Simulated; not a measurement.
# H_i (antibonding, by P) (+1) in a 54-atom cell of BP (F-43m), part 2 of 2

Aim: the structure, spin and electronic states of H_i (antibonding, by P) in BP (F-43m) with charge +1. The model is a cell of 54 host atoms with 1 H put in.

Plane-wave PAW DFT, r2SCAN and HSE06; relaxation and single points of a defect supercell at fixed charge in a uniform background.

So far. Step 2 (Geometry, r2SCAN): Among the atoms that came to bonding distance: B17–H55 1.28 Å (from 2.01).

In doubt: a hybrid run on one k-point (step 3), which bears on gaps, levels and energies.

### Step 3. Geometry, HSE06

Level of this step: plane-wave PAW DFT, HSE06; relaxation of all atoms of a supercell at fixed charge in a uniform background; PAW set soft_1.

A change of functional changes the forces, most of all where a carrier localises, so the structure is relaxed again under HSE06.

The sampling is now one point at (¼, ¼, ¼).

Input file qp1.hrelax/input.yaml:

```yaml
crystal:
  checkpoint: "../qp1.relax.run"
  host: checkpoint
total_charge: 1
basis:
  ecutwfc: 420
  xc_grid: 2
hamiltonian:
  xc: hse06
  pseudopotentials: { kind: paw, paw: { folder: soft_1 } }
kpoints:
  mp_grid: { grid: [1, 1, 1], shift: [0.25, 0.25, 0.25] }
scf:
  occupations: { method: fixed }
  max_iter: 80
output:
  forces: true
  charged_corrections:
    epsilon: 9.31
    static_epsilon: 9.42
    defect_position: [0.189277, 0.522611, 0.522611]
relax:
  f_tol: 0.03
  max_steps: 40
  escape_saddle: false
checkpoint:
  write: "../qp1.hrelax.run"
  compress: false
  write_wavefunctions: true
  write_every: 100000
```

Run with:

```bash
$ dft run input.yaml --threads 4 --pin off --max-ram 14131MiB --backend cpu --events-out ev --progress --plain --runs-dir out
```

Numbers of over 12 decimals in the logs are rounded to 6 here.

The program printed:

```text
[...]
Warning: kpoints.mp_grid.shift: disabling space-group detection — at a shift other than 0 and half a step a hybrid functional's run that is held to the crystal's symmetry can end above its lowest state, and by default nothing tells of it, so the full k-mesh [...]
crystal.checkpoint: the structure is that of <dir>, a `relax` run, at its step 13: its result, under r2scan at a charge of 1 e; 55 atoms read, 0 with a starting moment; this deck's functional is hse06; no density is read with it (checkpoint.read); [...]
exact exchange: scf.exx.singularity resolves to wigner_seitz, which cuts the screened interaction at the faces of the exchange supercell's Wigner-Seitz cell, so that each pair interacts once, at the shortest of its separations (the periodic images that this [...]
[...]
davidson cushion auto → on  (no smearing: the cushion is to keep the highest requested band from converging to the state above it; pin scf.eigensolver.cushion to override)
Crystal: 55 atoms, lattice volume = 630.129 Å³
Basis set: ecut = 420 eV, 12339 PW (Γ), exchange–correlation on 144×144×144 points (8 copies of the dense FFT grid, shifted against one another)
Bands: 163, of which v1, the nominal top of the filled ones, is band 108 counted from 1 (107 counted from 0)
Symmetry: 1 space group operations
k-points: 1
[...]
SCF iter   1: F=—  HF=-24672.358374 eV  |F-HF|=—  |Δ(HF+E_count)|=         —  Δρ=9.67e-2  dr2=6.68e1  ethr=1.00e-1  ⟨swp⟩=8.0  Hψ=652  notcnv=0
[...]
SCF iter  13: F=-24651.396789 eV  HF=-24651.396789 eV  |F-HF|=6.25e-9  |Δ(HF+E_count)|=   1.29e-8  Δρ=1.28e-6  dr2=1.69e-8  ethr=5.41e-11  ⟨swp⟩=4.0  Hψ=444  notcnv=0
SCF 1 converged in 13 iterations: F = -24651.396789 eV  dr2 = 1.69e-8
[...]
Exchange kernel: α = 0.2500, screened, ω = 0.2079 Å⁻¹, Wigner–Seitz truncation, v(0) = 835.3300 eV·Å³, q-mesh 1×1×1, nearest image of the exchange supercell L = 9.62 Å, pair-density grid 36×36×36, without the augmentation charges, whose exchange is taken in [...]
Frozen-core exchange: fock
[...]
SCF iter   8: F=-24670.470030 eV  HF=-24670.470032 eV  |F-HF|=2.18e-6  |Δ(HF+E_count)|=   3.05e-5  Δρ=1.77e-5  dr2=9.34e-6  ethr=4.25e-8  ⟨swp⟩=3.0  Hψ=400  notcnv=0
SCF 2 stopped early in 8 iterations: F = -24670.470030 eV  dr2 = 9.34e-6
  Residual-converged pass: ⟨swp⟩=4.0  Hψ=476  notcnv=0  max |occ|·‖R‖ = 5.6e-6 eV (tolerance 6.7e-6 eV)  dr2=9.14e-6  dr2_onsite=3.37e-8  max |Δocc| = 0.0e0
hybrid outer 1: dexx = +7.521e-2 eV, tail = 2.56e-5 eV
SCF iter   1: F=—  HF=-24670.469782 eV  |F-HF|=—  |Δ(HF+E_count)|=         —  Δρ=2.16e-5  dr2=8.25e-6  ethr=5.92e-8  ⟨swp⟩=5.0  Hψ=368  notcnv=0
[...]
SCF iter   4: F=-24670.469781 eV  HF=-24670.469781 eV  |F-HF|=6.08e-9  |Δ(HF+E_count)|=   2.97e-8  Δρ=9.65e-7  dr2=1.12e-8  ethr=4.65e-11  ⟨swp⟩=4.0  Hψ=435  notcnv=0
SCF 3 converged in 4 iterations: F = -24670.469781 eV  dr2 = 1.12e-8
[...]
hybrid outer 2: dexx = +7.632e-7 eV, tail = 2.31e-8 eV, Δε = 5.40e-4 eV (about 2.22e-5 eV left of the loop's levels), ΔF = 3.22e-3 eV/Å (tail 4.61e-4)
relax step   1: F+E_penalty+E_count = -24670.46978068 eV  Δ(F+E_penalty+E_count) = +0.000e0 eV  max|allowed force component| = 2.904e-1 eV/Å  Δτ_max = 0.0000 Å  (25 SCF iters, accepted)
[...]
relax step   2: F+E_penalty+E_count = -24670.48810235 eV  Δ(F+E_penalty+E_count) = -1.832e-2 eV  max|allowed force component| = 1.365e-1 eV/Å  Δτ_max = 0.0159 Å  (10 SCF iters, dr2 threshold 5.27e-6 eV, accepted)
relax step   3: F+E_penalty+E_count = -24670.49618742 eV  Δ(F+E_penalty+E_count) = -8.085e-3 eV  max|allowed force component| = 9.498e-2 eV/Å  Δτ_max = 0.0247 Å  (10 SCF iters, dr2 threshold 1.17e-6 eV, accepted)
relax step   4: F+E_penalty+E_count = -24670.49814456 eV  Δ(F+E_penalty+E_count) = -1.957e-3 eV  max|allowed force component| = 5.180e-2 eV/Å  Δτ_max = 0.0187 Å  (9 SCF iters, dr2 threshold 1.99e-6 eV, accepted)
[...]
relax step   5: F+E_penalty+E_count = -24670.50045440 eV  Δ(F+E_penalty+E_count) = -2.310e-3 eV  max|allowed force component| = 2.656e-2 eV/Å  Δτ_max = 0.0373 Å  (11 SCF iters, accepted)
hybrid SCF converged: 2 outer / 11 inner (+0 warm-up), last move |dexx| = 2.21e-8 eV, tail = 7.17e-8 eV
Stability not checked: this state was not tested for a lower state beside it, because the functional holds exact exchange (a hybrid, or Hartree-Fock), whose exchange loop this test does not read (fock_operator; see scf.lower_state_search)
Free energy (F): -24670.500454 eV
[...]
Internal energy: -24670.500454 eV  (E = F + TS)
E sigma→0 (E₀):  -24670.500454 eV
Fermi energy:    8.521555 eV
[...]
--- Forces (eV/Å), atoms counted from 1 ---
  atom   1  B     -0.00545047    -0.00733091    -0.00689556
  atom   2  P      0.00860813     0.00675551     0.00700814
  [... 1 atom left out ...]
  atom   4  P      0.00222593     0.01068092     0.00253129
  [... 3 atoms left out ...]
  atom   8  P      0.00159544     0.00311878     0.01037390
  [... 1 atom left out ...]
  atom  10  P      0.02655097    -0.02575465    -0.02110759
  atom  11  B     -0.00654925    -0.01112402    -0.00877697
  [... 3 atoms left out ...]
  atom  15  B     -0.00550986    -0.00801966    -0.01086281
  [... 1 atom left out ...]
  atom  17  B      0.01483244     0.01258992     0.01921656
  [... 11 atoms left out ...]
  atom  29  B     -0.01743547    -0.00254891    -0.01598272
  [... 3 atoms left out ...]
  atom  33  B     -0.01543101    -0.01750799    -0.00419522
  [... 12 atoms left out ...]
  atom  46  P     -0.00064826     0.00358926     0.00478789
  [... 8 atoms left out ...]
  atom  55  H     -0.01361275     0.01237914    -0.00174288
  max |Σ_I F_I| component: 6.80e-4 eV/Å
--- Charged-cell corrections in eV (Makov–Payne, q = +1.000 e, ε = 9.420) ---
[...]
E_corr1          = +0.257494  (monopole, q²α_M/2εL)
[...]
--- Band table (eV) ---
[...]
guard bands above this table: 15 of the run's 163 bands. The solve was not asked for them (output.publish_guard_bands: true or output.eigenvalues: true publishes all)
--- Relaxed structure (5 steps of the walk, 5 accepted, 0 SCFs on fresh bases) ---
  F+E_penalty+E_count = -24670.50045440 eV   max|allowed force component| = 2.656e-2 eV/Å
  atoms:
    - { symbol: B, position: [0.002510, -0.000617, -0.001902] }
    - { symbol: P, position: [0.252649, 0.249063, 0.247683] }
    [... 1 atom left out ...]
    - { symbol: P, position: [0.251663, 0.251189, 0.580063] }
    [... 3 atoms left out ...]
    - { symbol: P, position: [0.251833, 0.581429, 0.249725] }
    [... 1 atom left out ...]
    - { symbol: P, position: [0.286905, 0.571876, 0.570418] }
    - { symbol: B, position: [0.001019, 0.333480, 0.665429] }
    [... 3 atoms left out ...]
    - { symbol: B, position: [0.001090, 0.666728, 0.332108] }
    [... 1 atom left out ...]
    - { symbol: B, position: [-0.026297, 0.674580, 0.672971] }
    [... 11 atoms left out ...]
    - { symbol: B, position: [0.342719, 0.327509, 0.664705] }
    [... 3 atoms left out ...]
    - { symbol: B, position: [0.343395, 0.665886, 0.325820] }
    [... 12 atoms left out ...]
    - { symbol: P, position: [0.906883, 0.582627, 0.581307] }
    [... 8 atoms left out ...]
    - { symbol: H, position: [0.113049, 0.593917, 0.585736] }
```

Run time: 3.8 min. Hardware: 4 threads of Arm Neoverse V2, shared host; peak memory 1.3 GiB; 14 min of CPU time.

Step by step:

```
step  energy less that of the first step (eV)  largest force component (eV/Å)
   1                                   0.0000                          0.2904
   2                                  -0.0183                          0.1365
   3                                  -0.0264                          0.0950
   4                                  -0.0284                          0.0518
   5                                  -0.0307                          0.0266
```

The atoms that moved most (Å):

```
atom      dx      dy      dz  length
 H55  -0.069  -0.033  -0.057   0.096
 B17  -0.040   0.021   0.022   0.051
 P10   0.023  -0.009  -0.007   0.026
 P46  -0.007  -0.010  -0.009   0.015
 B33   0.012   0.007   0.001   0.014
 B29   0.010   0.002   0.010   0.014
 B23   0.010   0.005   0.008   0.013
 B31   0.010   0.007   0.005   0.013
```

The largest force component ends at 0.0266 eV/Å, within the tolerance of 0.03 eV/Å. The energy fell by 0.03 eV.

Neighbours of H55 at the end:

```
atom  distance (Å)
 B17         1.261
 P10         1.515
 P46         2.063
 B33         2.431
 B29         2.470
 P52         2.717
 P48         2.753
 B15         2.788
 B11         2.826
```

### Step 4. Single point on the relaxed structure

Defect states can disperse in a cell of this size, so the energy is taken again at a 2×2×2 shifted mesh, on the relaxed structure. This run also reports how far each state near the gap is spread.

The sampling is now a 2×2×2 shifted mesh.

Input file qp1.hyb/input.yaml:

```yaml
crystal:
  checkpoint: "../qp1.hrelax.run"
  host: checkpoint
total_charge: 1
basis:
  ecutwfc: 420
  xc_grid: 2
hamiltonian:
  xc: hse06
  pseudopotentials: { kind: paw, paw: { folder: soft_1 } }
kpoints:
  mp_grid: { grid: [2, 2, 2], shift: [0.5, 0.5, 0.5] }
scf:
  occupations: { method: fixed }
  max_iter: 80
output:
  forces: true
  charged_corrections:
    epsilon: 9.31
    static_epsilon: 9.42
    defect_position: [0.189277, 0.522611, 0.522611]
  eigenvalues: true
  eigenstates: { localisation: true }
  populations: true
checkpoint:
  read: "../qp1.hrelax.run"
  write: "../qp1.hyb.run"
  compress: false
  write_wavefunctions: false
  write_every: 100000
```

The program printed:

```text
[...]
Crystal: 55 atoms, lattice volume = 630.129 Å³
Basis set: ecut = 420 eV, 12339 PW (Γ), exchange–correlation on 144×144×144 points (8 copies of the dense FFT grid, shifted against one another)
Bands: 163, of which v1, the nominal top of the filled ones, is band 108 counted from 1 (107 counted from 0)
Symmetry: 1 space group operations
[...]
k-points: 4 of 8 (time reversal used)
[...]
Stability of the state it starts from, as read at its close in the unpolarized treatment: not read, because the functional holds exact exchange (a hybrid, or Hartree-Fock), whose exchange loop this test does not read (fock_operator)
[...]
SCF iter   5: F=-24659.293070 eV  HF=-24659.293117 eV  |F-HF|=4.70e-5  |Δ(HF+E_count)|=   2.69e-4  Δρ=9.31e-5  dr2=8.34e-5  ethr=5.96e-7  ⟨swp⟩=3.5  Hψ=1713  notcnv=0
SCF 1 stopped early in 5 iterations: F = -24659.293070 eV  dr2 = 8.34e-5
[...]
Frozen-core exchange: fock
[...]
[... 8 atoms left out ...]
  atom  55  H     -0.18152768     0.15371183     0.15122019
  max |Σ_I F_I| component: 4.17e-5 eV/Å
--- Charged-cell corrections in eV (Makov–Payne, q = +1.000 e, ε = 9.310 of the electrons, 9.420 with the ions) ---
[...]
E_corr1          = +0.260537  (monopole, q²α_M/2εL)
  F Makov-Payne    = n/a  (the rows are of the electrons' constant alone; dft place-levels tells what screens the charge)
[...]
--- Band table (eV) ---
[...]
[... further k-points left out ...]
--- Löwdin populations: 55 sites ---
  site symbol       q [e]
     0      B      3.6242
     1      P      4.2874
  [... 1 atom left out ...]
     3      P      4.2968
  [... 3 atoms left out ...]
     7      P      4.2979
  [... 1 atom left out ...]
     9      P      4.1554
    10      B      3.6284
  [... 3 atoms left out ...]
    14      B      3.6286
  [... 1 atom left out ...]
    16      B      3.4841
  [... 11 atoms left out ...]
    28      B      3.6415
  [... 3 atoms left out ...]
    32      B      3.6405
  [... 12 atoms left out ...]
    45      P      4.2610
  [... 8 atoms left out ...]
    54      H      0.8919
  spilling = 0.007938 (of n_electrons = 216.000000)
[key lines of the parts left out:]
Free energy (F): -24677.864569 eV
Fermi energy:    8.568538 eV
```

Elapsed: 5.6 min, on 4 threads; peak memory 7.4 GiB; 21 min of CPU time.

Under HSE06 at a 2×2×2 shifted mesh the largest force component on this structure is 0.31 eV/Å, so it isn't at rest in these settings.

States next to the filling edge at the first k-point, on the run's own zero (eigenstates.tsv). The participation number counts the atoms that a state is spread over, of 55; bands count from 0.

```
spin  band  energy (eV)  occupation  participation  largest share on  share
both   102        7.244        2.00           47.5               B23   0.03
both   103        7.609        2.00           53.2                B1   0.02
both   104        7.615        2.00           53.0               B45   0.02
both   105        7.917        2.00           52.5               B45   0.03
both   106        8.566        2.00           52.5               B37   0.02
both   107        8.569        2.00           52.6               B37   0.02
both   108       10.553        0.00           14.6               P10   0.19
both   109       11.178        0.00           52.2               P10   0.03
both   110       11.308        0.00           53.9               P46   0.02
both   111       11.387        0.00           49.2               P38   0.03
both   112       11.581        0.00           49.9               B17   0.04
```

Under HSE06 at the first k-point of a 2×2×2 shifted mesh, the highest filled state is spread over 53 of 55 atoms, and the lowest empty one, 1.98 eV above it, is spread over 15 of 55 atoms.

Valence electrons by atom (Löwdin), nearest atoms first, with the excess over far atoms of the same element, which can also hold differences between inequivalent host sites (the log counts sites from 0):

```
atom  distance from the centre (Å)  electrons  excess
 H55                          0.92      0.892       -
 P10                          1.55      4.155  -0.132
 B29                          2.06      3.642   0.015
 B33                          2.08      3.640   0.014
 B17                          2.15      3.484  -0.142
  P4                          2.19      4.297   0.010
  P8                          2.20      4.298   0.011
 P46                          2.29      4.261  -0.026
```

From the caveats of place-levels on the HSE06 run of this state at a 2×2×2 shifted mesh, each cut to its opening words:

- charge +1: how wide its charge is, is not read beside other atoms or cores, and a band state would take no correction

### Step 5. Summary of results

| Property | Result |
| --- | --- |
| charge | +1 |
| total moment | none, the run has no spin polarisation |
| energy gained in the first finished relaxation of this state as set up | 2.66 eV, from the start as set up |
| largest displacement from the places given at the start (HSE06) | 0.94 Å, counted against the far atoms |
| neighbours of H55 (HSE06) | B 1.26, P 1.52, P 2.06, B 2.43, B 2.47, P 2.72, P 2.75 Å |
| correction by place-levels, image charge and alignment (HSE06) | 0.29 eV |
| highest filled state at the first k-point | spread over 53 of 55 atoms |
| lowest empty state at the first k-point | 1.98 eV above it, spread over 15 of 55 atoms |

At charge +1 the cell relaxes by 2.66 eV from its start (a figure that depends in part on that start) in its first finished relaxation; after the last one (HSE06) atoms stand up to 0.94 Å from the places given at the start; at the first k-point the highest filled state is spread over 53 of 55 atoms and the lowest empty one lies 1.98 eV above it. place-levels (HSE06) holds charge +1 at 0 μB, and puts (+1/0) at 1.11 eV (no change of the lowest state) above the valence top, with a gap of 1.87 eV. The energy fell by 2.658 eV from the randomly displaced start; against the sites as typed, H55 ends farthest off, by 0.99 Å, once the mean shift is taken out. H55 ends 0.99 Å from where it was put, so the defect's name tells the start alone. Under HSE06, from the first step to the last the energy fell by 0.031 eV, and the largest move was 0.10 Å (H55). Judged within 0.08 Å, the space group went from P1 to Cm. Keep in mind: force components of up to 0.31 eV/Å remain in a run at the final settings.

[Logs are printed without paths, hosts, clocks, repeated set-up lines and the standing remarks that a program may print on its own settings, such as how far it seeks lower states.]

[Hosts, paths, dates, database ids (printed as entryN), source tags and the programs' standing remarks are cut or masked in the printed files.]

[A defect's name tells the site on which it was built; relaxed atoms can leave that site.]

[For some hosts the program warned that the k-mesh of the response run may be too coarse for force constants and the static dielectric constant; such warnings are not shown here.]
